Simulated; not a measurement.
# KVF3 (Pm-3m): a soft mode frozen in

Wanted: the energy along a soft mode of KVF3 (Pm-3m) and the structure at the end.

Method: DFT PBEsol, scalar-relativistic, plane waves, PAW; PAW set soft_1.

### Step 1. Set-up

It takes space group Pm-3m (No. 221, cubic). Conventional cell: a = 4.090 Å, b = 4.090 Å, c = 4.090 Å, α = 90.00°, β = 90.00°, γ = 90.00°. Nearest to K lie 12 F at 2.89 Å. Nearest to V lie 6 F at 2.05 Å. Nearest to F lie 2 V at 2.05 Å and 4 K at 2.89 Å. Farther neighbours and most contacts between anions are not listed.

### Step 2. Zone-centre response

The cell comes from relaxations at this level that are not shown. The zone centre is the only wavevector solved here; it holds the modes that light can see, as far as symmetry allows. The response to a homogeneous field gives the Born charges and the dielectric tensor.

The input, input.yaml:

```yaml
crystal:
  lattice:
    - [4.0904904254, 4.0904904254, 0.0]
    - [4.0904904254, 0.0, 4.0904904254]
    - [4.0904904254, 0.0, -4.0904904254]
  atoms:
    - { symbol: K, position: [0.0, 0.0, 0.0] }
    - { symbol: K, position: [0.0, 0.5, 0.5] }
    - { symbol: V, position: [0.5, 0.25, 0.75], spin: 2.34 }
    - { symbol: V, position: [0.5, 0.75, 0.25], spin: -2.34 }
    - { symbol: F, position: [0.5, 0.0, 0.0] }
    - { symbol: F, position: [0.5, 0.5, 0.5] }
    - { symbol: F, position: [0.5, 0.0, 0.5] }
    - { symbol: F, position: [0.5, 0.5, 0.0] }
    - { symbol: F, position: [0.0, 0.5, 0.0] }
    - { symbol: F, position: [0.0, 0.0, 0.5] }
kpoints:
  mp_grid: { grid: [8, 8, 8] }
hamiltonian:
  xc: pbesol
  pseudopotentials: { kind: paw, paw: { folder: soft_1 }, xc_functional: pbe }
scf:
  occupations: { method: gaussian, width: 0.02 }
output:
  eigenvalues: true
  populations: true
magnetization:
  spin_polarized: true
phonons:
  method: dfpt
  dielectric: true
  rigid_motions: translations
```

On the command line:

```bash
dft run input.yaml --threads 4 --pin off --max-ram 10240MiB --backend cpu --events-out ev --progress --plain --runs-dir out
```

Numbers of over 12 decimals in the logs are rounded to 6 here.

The log of the run:

```text
Engine: dft, aarch64-unknown-linux-gnu
Pseudopotentials: kind: paw
Pseudopotential: K, paw, valence charge 9, recommended cutoff 420 eV (normal), soft_1/K.paw
Pseudopotential: V, paw, valence charge 13, recommended cutoff 420 eV (normal), soft_1/V.paw
Pseudopotential: F, paw, valence charge 7, recommended cutoff 420 eV (normal), soft_1/F.paw
Functional definition: PBEsol
  exchange = pbesol_x
  correlation = pbesol_c
Crystal: 10 atoms, lattice volume = 136.885 Å³
Basis set: ecut = 420 eV, 2685 PW (Γ), exchange–correlation on 80×80×80 points (8 copies of the dense FFT grid, shifted against one another)
Bands: 56, of which v1, the nominal top of the filled ones, is band 43 counted from 1 (42 counted from 0)
Symmetry: 48 space group operations
Space group: Fm-3m (ITA 225), of the structure as read, at distance tolerance 5.2e-5 Å
Magnetic group: BNS 225.121 (UNI 1623), of the structure as read, at distance tolerance 5.2e-5 Å
k-points: 29 of 512
Non-local potential: K, projectors of the file, l = 0: 3, l = 1: 2, l = 2: 2
Non-local potential: V, projectors of the file, l = 0: 3, l = 1: 2, l = 2: 3, l = 3: 1
Non-local potential: F, projectors of the file, l = 0: 2, l = 1: 2, l = 2: 1
PAW form: soft (Blöchl's): semilocal exchange-correlation on the pseudo side does not see the compensation charge
PAW frozen core: K, regenerated for the run's functional, and the local potential with it (the file was generated under x = pbe(κ = 0.804, μ = 0.219515), c = pbe(β = 0.066725))
PAW frozen core: V, regenerated for the run's functional, and the local potential with it (the file was generated under x = pbe(κ = 0.804, μ = 0.219515), c = pbe(β = 0.066725))
PAW frozen core: F, regenerated for the run's functional, and the local potential with it (the file was generated under x = pbe(κ = 0.804, μ = 0.219515), c = pbe(β = 0.066725))
PAW one-centre angular grid: K, 110 points (default); XC on 64 Gauss nodes
PAW one-centre angular grid: V, 590 points (default); XC on 64 Gauss nodes
PAW one-centre angular grid: F, 110 points (default); XC on 64 Gauss nodes
Initial density: superposition of atomic densities (chi_scale 0.1, normalization cell, long waves kept (reshape's long-wave potential 0.00 eV rms))
Starting moments: Σ|m| = 4.68 μB on 2 of 10 sites
Starting magnetic order: antiferromagnet; a translation exchanges its spin sublattices: spin-degenerate at every k-point
Initial wavefunctions: pseudopotential atomic-orbital guess
Functional: x = pbesol(κ = 0.804, μ = 0.123457), c = pbesol(β = 0.046)
SCF 1 converged in 10 iterations: F = -13614.598773 eV  dr2 = 1.92e-8
  greatest PAW one-centre occupation: 0.999 electrons in one spin orbital (limit 2), on the V atom at site 3 (counted from 0), in its partial waves of l = 0
a single point of the input's cell can leave the moments in the input for a lower state (scf.lower_state_search): this run first made a single point of its cell. This run's own SCFs start from the density of the state that the single point found, with the moments in the input. The single point stayed on the moments in the input.
k-points: 260 of 512 (irreducible under 1 space group operation, time reversal used)
Initial density: read from a saved state, or passed on in memory by an earlier SCF of this step, an earlier step, the calling program or the single point that the run made first
Stability of the state it starts from, as read at its close in the collinear treatment: not read negative (Ritz values of 1 − χ₀K, real part plus size of imaginary part, from 0.90 to 0.99, by its mixing steps under the symmetry group of the SCF that read it); its run was given moments
Starting moments: Σ|m| = 4.68 μB on 2 of 10 sites; this step starts from the density that it was given
iter 1 solved again at ethr=1.43e-7 eV; its pass at ethr=3.10e-3 eV (dr2=1.23e-4 eV) is discarded
SCF iter   1: F=—  HF=-13614.598772 eV  |F-HF|=—  |Δ(HF+E_count)|=         —  Δρ=1.47e-6 (↑1.47e-6 ↓1.47e-6)  dr2=1.97e-8  dr2_m=9.70e-11  M=0.000 μB ∫|m|=5.835 μB  β_m=0.65  ethr=1.43e-7  ⟨swp⟩=3.0  Hψ=89673  notcnv=0
eigensolver tolerance schedule: the retry pair's looser diagonalisation over-reported the residual by 6233.52 of it (diagonalisation noise at 0.40 of the residual, at the tolerance the schedule requests for it); recorded, not acted on — ethr = c·dr2/N_el stays at c = 1.0e-1
preconditioner: auto → Resta (q_TF=auto, 2.525 Å⁻¹)  ε∞=4.0  [insulator: Δε(μ)=1.277 eV  Ē_g=14.937 eV  σ=0.020 eV  W_gap=1.00  n_scr=26 (ndim 8)  ℏωp=25.8 eV  f_vac=0.055  D(μ)=0.00/eV (n_scr^D=0)  ε∞_Penn≈4.0]
spin=Collinear: Resta preconditioning applied to the charge; magnetization (m = ρ↑ − ρ↓) channel mixes plain (no charge-response kernel on spin).
SCF iter   2: F=—  HF=-13614.598773 eV  |F-HF|=—  |Δ(HF+E_count)|=   7.27e-7  Δρ=8.84e-7 (↑8.84e-7 ↓8.84e-7)  dr2=6.91e-9  dr2_m=2.91e-11  M=0.000 μB ∫|m|=5.835 μB  β_m=0.65  ethr=2.29e-11  ⟨swp⟩=3.0  Hψ=26663  notcnv=0
SCF iter   3: F=—  HF=-13614.598773 eV  |F-HF|=—  |Δ(HF+E_count)|=   1.14e-8  Δρ=3.99e-7 (↑3.99e-7 ↓3.99e-7)  dr2=5.13e-10  dr2_m=1.60e-11  M=0.000 μB ∫|m|=5.835 μB  β_m=0.66  ethr=8.03e-12  ⟨swp⟩=2.0  Hψ=21616  notcnv=0
SCF iter   4: F=—  HF=-13614.598773 eV  |F-HF|=—  |Δ(HF+E_count)|=  3.60e-10  Δρ=1.09e-7 (↑1.09e-7 ↓1.09e-7)  dr2=5.78e-11  dr2_m=2.54e-13  M=0.000 μB ∫|m|=5.835 μB  β_m=0.70  ethr=1.00e-12  ⟨swp⟩=2.0  Hψ=21466  notcnv=0
SCF iter   5: F=-13614.598773 eV  HF=-13614.598773 eV  |F-HF|=7.28e-12  |Δ(HF+E_count)|=  6.55e-11  Δρ=4.34e-8 (↑4.34e-8 ↓4.34e-8)  dr2=5.77e-12  dr2_m=6.88e-13  M=0.000 μB ∫|m|=5.835 μB  ethr=1.00e-12  ⟨swp⟩=4.0  Hψ=53902  notcnv=0
SCF 2 converged in 5 iterations: F = -13614.598773 eV  dr2 = 5.77e-12
DFPT response loops at Γ: preconditioner auto → Resta (q_TF=auto, 2.525 Å⁻¹)  ε∞=6.9 (no band partly filled); β = 1.00, the filter's whole step (`scf.mixing.beta` (0.30) is not read by the response loops at its default; to damp them type it under 1.00, their step now; it binds the ground state too); Broyden in place of MSR1
the run's response loops start from zero, take more passes and end by a threshold: the memory limit or budget leaves too little room for the subspace of the ground state's own states beside the solves, or none could be made (phonons.method)
WARN: field response: ε∞, Z* and everything formed from them stand on the 8×8×8 k-mesh, whose period is 51.30 times the interband length at k = (0.0000, 0.0000, -0.5000) (spin ↑), direct gap 2.248 eV, 14 or more, which is no proof that they serve; for the points inside a basis there was no room: the run's memory limit does not hold the making of the basis
SCF converged after 5 iterations
Magnetization: 0.0000 μB (43.0000 up, 43.0000 down)
Absolute magnetization: 5.8265 μB (∫|ρ↑−ρ↓|, with the PAW one-centre terms)
Spin contamination: 2.8774 ħ² per cell (⟨S²⟩ above its minimum at these occupations)
Per-site moments (μB) at R_I (Å): [(-5.080178235263126e-17, 1.193121), (5.0801782352631274e-17, 1.193121), (2.131766, 0.843664), (-2.131766, 0.843664), (2.7730201343671794e-17, 0.843664), (-2.773020134367174e-17, 0.843664), (2.6689241035668692e-17, 0.843664), (-2.6689241035668705e-17, 0.843664), (3.79504904943713e-17, 0.843664), (-3.7950490494371275e-17, 0.843664)]
Free energy (F): -13614.598773 eV
Harris-Foulkes:  -13614.598773 eV  (|F-HF|=7.28e-12)
Internal energy: -13614.598773 eV  (E = F + TS)
E sigma→0 (E₀):  -13614.598773 eV
Fermi energy:    9.658562 eV
--- Per-component energies (eV) ---
  E_band       = -795.051929
  E_kinetic    = 2289.071942
  E_local      = -7477.696170  (includes V_loc(G=0)·N_el)
  E_nonlocal   = 732.273583
  E_hartree    = 2898.368310
  E_xc         = -949.307992
  E_vxc        = -1203.581414  (∫ρ·V_xc dr)
  E_paw        = -4919.817599  (= ΣΔE_a)
  E_vpaw       = -931.862432  (= ΣTr[D̂ρ^β])
  E_aug_tail   = 0.005892  (compensation charges beyond the density's cutoff)
  E_ewald      = -6188.266526
  E_core_change = 0.769785  (= ΣΔE_core)
  E_smearing   = -0.000000  (= −TS)
  E_closure    = 0.000000  (closes the sum)
  Σ components = -13614.598773   (vs F -13614.598773, Δ=0.00e0)
--- Band table (eV; the first three rows and the last of 520) ---
  k-point 0 ↑: bands = [... 39 lower, 3.0986, 8.7545, 8.7545, 8.7545, 10.2964, 10.6409, 10.6409, 11.7358, ... 9 higher]
  k-point 1 ↑: bands = [... 39 lower, 3.0757, 8.7829, 8.7846, 8.7846, 10.4910, 10.7074, 10.7074, 11.7032, ... 9 higher]
  k-point 2 ↑: bands = [... 39 lower, 3.0114, 8.8494, 8.8559, 8.8559, 10.8839, 10.8839, 11.0220, 11.6526, ... 9 higher]
  k-point 259 ↓: bands = [... 39 lower, 3.0817, 8.8056, 9.0198, 9.0198, 10.6863, 10.8163, 11.7032, 11.7032, ... 9 higher]
--- Phonons (Γ-DFPT): 5 representative perturbations + reference, on 260 of 512 k-points (Σ response iterations 40) ---
  k mesh reduced under 1 symmetry operation, with k and −k counted as one. Each operation leaves every solved perturbation unchanged. A smaller set is not considered because the run solves the response to a homogeneous field
  ASR residual: 1.113e-4 → 0.000e0 eV/Å²; symmetrization residual: 1.083e-5 eV/Å²
  ASR residual per site (eV/Å²): 5.93e-5 5.93e-5 1.11e-4 1.11e-4 1.28e-5 1.28e-5 1.28e-5 1.28e-5 1.28e-5 1.28e-5
  Γ frequencies (cm⁻¹): -13.37 -13.37 -13.37 0.00 0.00 0.00 108.38 108.38 108.38 111.54 111.54 111.54 168.27 168.27 168.27 186.94 186.94 186.94 221.28 221.28 221.28 313.55 313.55 313.55 452.84 452.84 474.26 474.26 474.26 529.68
  ε∞ (high-frequency dielectric tensor):
        2.921152     0.000000     0.000000
        0.000000     2.921152    -0.000000
       -0.000000    -0.000000     2.921152
  softest optical mode at Γ: -13.37 cm⁻¹; the repairs (sum rule, projections) moved no ω² at Γ by more than (2.29 cm⁻¹)²
  Born effective charges Z* (e; rows j = field, columns β = displacement):
    site 0:
         1.25332   -0.00000    0.00000
        -0.00000    1.25332    0.00000
         0.00000    0.00000    1.25332
    site 1:
         1.25332    0.00000    0.00000
        -0.00000    1.25332    0.00000
        -0.00000   -0.00000    1.25332
    site 2:
         2.15293   -0.00000    0.00000
         0.00000    2.15293   -0.00000
         0.00000    0.00000    2.15293
    site 3:
         2.15293   -0.00000   -0.00000
         0.00000    2.15293   -0.00000
        -0.00000    0.00000    2.15293
    site 4:
        -0.67396    0.00000   -0.00000
        -0.00000   -0.67396   -0.00000
         0.00000   -0.00000   -2.05834
    site 5:
        -0.67396    0.00000   -0.00000
        -0.00000   -0.67396   -0.00000
         0.00000   -0.00000   -2.05834
    site 6:
        -2.05834    0.00000   -0.00000
        -0.00000   -0.67396   -0.00000
        -0.00000   -0.00000   -0.67396
    site 7:
        -2.05834    0.00000   -0.00000
         0.00000   -0.67396   -0.00000
        -0.00000   -0.00000   -0.67396
    site 8:
        -0.67396    0.00000   -0.00000
         0.00000   -2.05834   -0.00000
        -0.00000    0.00000   -0.67396
    site 9:
        -0.67396    0.00000   -0.00000
        -0.00000   -2.05834   -0.00000
        -0.00000   -0.00000   -0.67396
  Z* charge neutrality: 6.208e-6 e pre-enforcement
  k-mesh period / interband length: 46.3 Å / 0.90 Å = 51.30 at k = (0.0000, 0.0000, -0.5000) (spin ↑), direct gap 2.248 eV — 14 or more, which is no proof of convergence
  optical modes at Γ without the LO–TO term, one row a degenerate level:
      ω (cm⁻¹)  modes    IR ((D/Å)²/amu)
        -13.37      3             0.0000
        108.38      3             8.3782
        111.54      3             0.0000
        168.27      3             0.0000
        186.94      3             0.0000
        221.28      3             3.7953
        313.55      3             0.0000
[...]
optical modes at Γ + LO–TO along q̂ = [1.0000, 0.0000, 0.0000]:
      ω (cm⁻¹)  modes    IR ((D/Å)²/amu)
[...]
optical modes at Γ + LO–TO along q̂ = [0.0000, 1.0000, 0.0000]:
      ω (cm⁻¹)  modes    IR ((D/Å)²/amu)
[...]
optical modes at Γ + LO–TO along q̂ = [0.0000, 0.0000, 1.0000]:
      ω (cm⁻¹)  modes    IR ((D/Å)²/amu)
[...]
108.38      2             5.5855
        111.54      3             0.0000
        144.72      1             1.0049
        168.27      3             0.0000
        186.94      3             0.0000
        221.28      2             2.5302
        234.61      1             0.9688
        313.55      3             0.0000
        452.84      2             0.0000
        474.26      2            28.9810
        529.68      1             0.0000
        555.51      1            16.5746
--- Löwdin populations: 10 sites ---
  site symbol       q [e]    m [muB]
     0      K      8.1659     0.0000
     1      K      8.1659     0.0000
     2      V     11.8951     2.8399
     3      V     11.8951    -2.8399
     4      F      7.5952     0.0000
     5      F      7.5952     0.0000
     6      F      7.5952     0.0000
     7      F      7.5952     0.0000
     8      F      7.5952     0.0000
     9      F      7.5952     0.0000
  spilling = 0.003569 (of n_electrons = 86.000000)
```

It took 28 min on 4 threads of Arm Neoverse V1, shared host; peak memory 8.7 GiB.

This step gave:

```yaml
absolute_magnetization: 5.826 μB
gap_on_the_k_mesh: 1.277 eV
volume_per_atom: 13.69 Å³
gap_by_spin: 1.277, 1.277 eV
sum_rule_residual_before_enforcement: 1.11e-4 eV/Å²
miss_of_the_charge_sum_rule: 6.21e-6 e
highest_optical_mode_at_the_zone_centre_no_lo_to_term: 529.7 cm⁻¹
lowest_optical_zone_centre_mode: -13.37 cm⁻¹
mean_high_frequency_dielectric_constant: 2.921
largest_born_charge_third_of_the_trace: 2.153 e
top_of_the_zone_centre_spectrum_with_the_field: 555.5 cm⁻¹
```

Without the LO-TO term. Patterns of degenerate modes are one choice out of their space. Modes at Γ, with each element's share of the kinetic energy (negative means imaginary):

| mode | frequency (cm⁻¹) | K % | V % | F % |
| --- | --- | --- | --- | --- |
| 1 | -13.4 | 0 | 0 | 100 |
| 2 | -13.4 | 0 | 0 | 100 |
| 3 | -13.4 | 0 | 0 | 100 |
| 4 | 0.0 | 27 | 35 | 39 |
| 5 | 0.0 | 27 | 35 | 39 |
| 6 | 0.0 | 27 | 35 | 39 |
| 7 | 108.4 | 73 | 11 | 16 |
| 8 | 108.4 | 73 | 11 | 16 |
| 9 | 108.4 | 73 | 11 | 16 |
| 10 | 111.5 | 99 | 0 | 1 |
| 11 | 111.5 | 99 | 0 | 1 |
| 12 | 111.5 | 99 | 0 | 1 |
| 13 | 168.3 | 0 | 0 | 100 |
| 14 | 168.3 | 0 | 0 | 100 |
| 15 | 168.3 | 0 | 0 | 100 |
| 16 | 186.9 | 1 | 0 | 99 |
| 17 | 186.9 | 1 | 0 | 99 |
| 18 | 186.9 | 1 | 0 | 99 |
| 19 | 221.3 | 0 | 27 | 73 |
| 20 | 221.3 | 0 | 27 | 73 |
| 21 | 221.3 | 0 | 27 | 73 |
| 22 | 313.6 | 0 | 100 | 0 |
| 23 | 313.6 | 0 | 100 | 0 |
| 24 | 313.6 | 0 | 100 | 0 |
| 25 | 452.8 | 0 | 0 | 100 |
| 26 | 452.8 | 0 | 0 | 100 |
| 27 | 474.3 | 0 | 28 | 72 |
| 28 | 474.3 | 0 | 28 | 72 |
| 29 | 474.3 | 0 | 28 | 72 |
| 30 | 529.7 | 0 | 0 | 100 |

Displacements in mode 3 (-13.4 cm⁻¹), the largest set to 1:
```
K1   0.00  0.00  0.00
K2   0.00  0.00  0.00
V3   0.00  0.00  0.00
V4   0.00  0.00  0.00
F5  -0.27  0.02  0.00
F6   0.27 -0.02  0.00
F7   0.00 -1.00  0.27
F8   0.00  1.00 -0.27
F9   1.00  0.00 -0.02
F10 -1.00  0.00  0.02
```

Displacements in mode 11 (111.5 cm⁻¹), the largest set to 1:
```
K1   1.00  0.05  0.00
K2  -1.00 -0.05  0.00
V3   0.00  0.00  0.00
V4   0.00  0.00  0.00
F5   0.00 -0.09  0.00
F6   0.00  0.09  0.00
F7   0.00  0.00  0.00
F8   0.00  0.00  0.00
F9   0.00  0.00 -0.09
F10  0.00  0.00  0.09
```

Before it was imposed, the acoustic sum rule was missed by 1.1e-4 eV/Å² and the charge sum rule by 6.2e-6 e. Small misses are needed for a sound result but don't prove that mesh and cutoff are converged. The lowest optical mode is imaginary, 13.4i cm⁻¹, so the energy falls along it.

(Part 1 of 2 ends here.)

[Logs are printed without paths, hosts, clocks, repeated set-up lines and the standing remarks that a program may print on its own settings, such as how far it seeks lower states.]

[Hosts, paths, dates, database ids (printed as entryN), source tags and the programs' standing remarks are cut or masked in the printed files.]
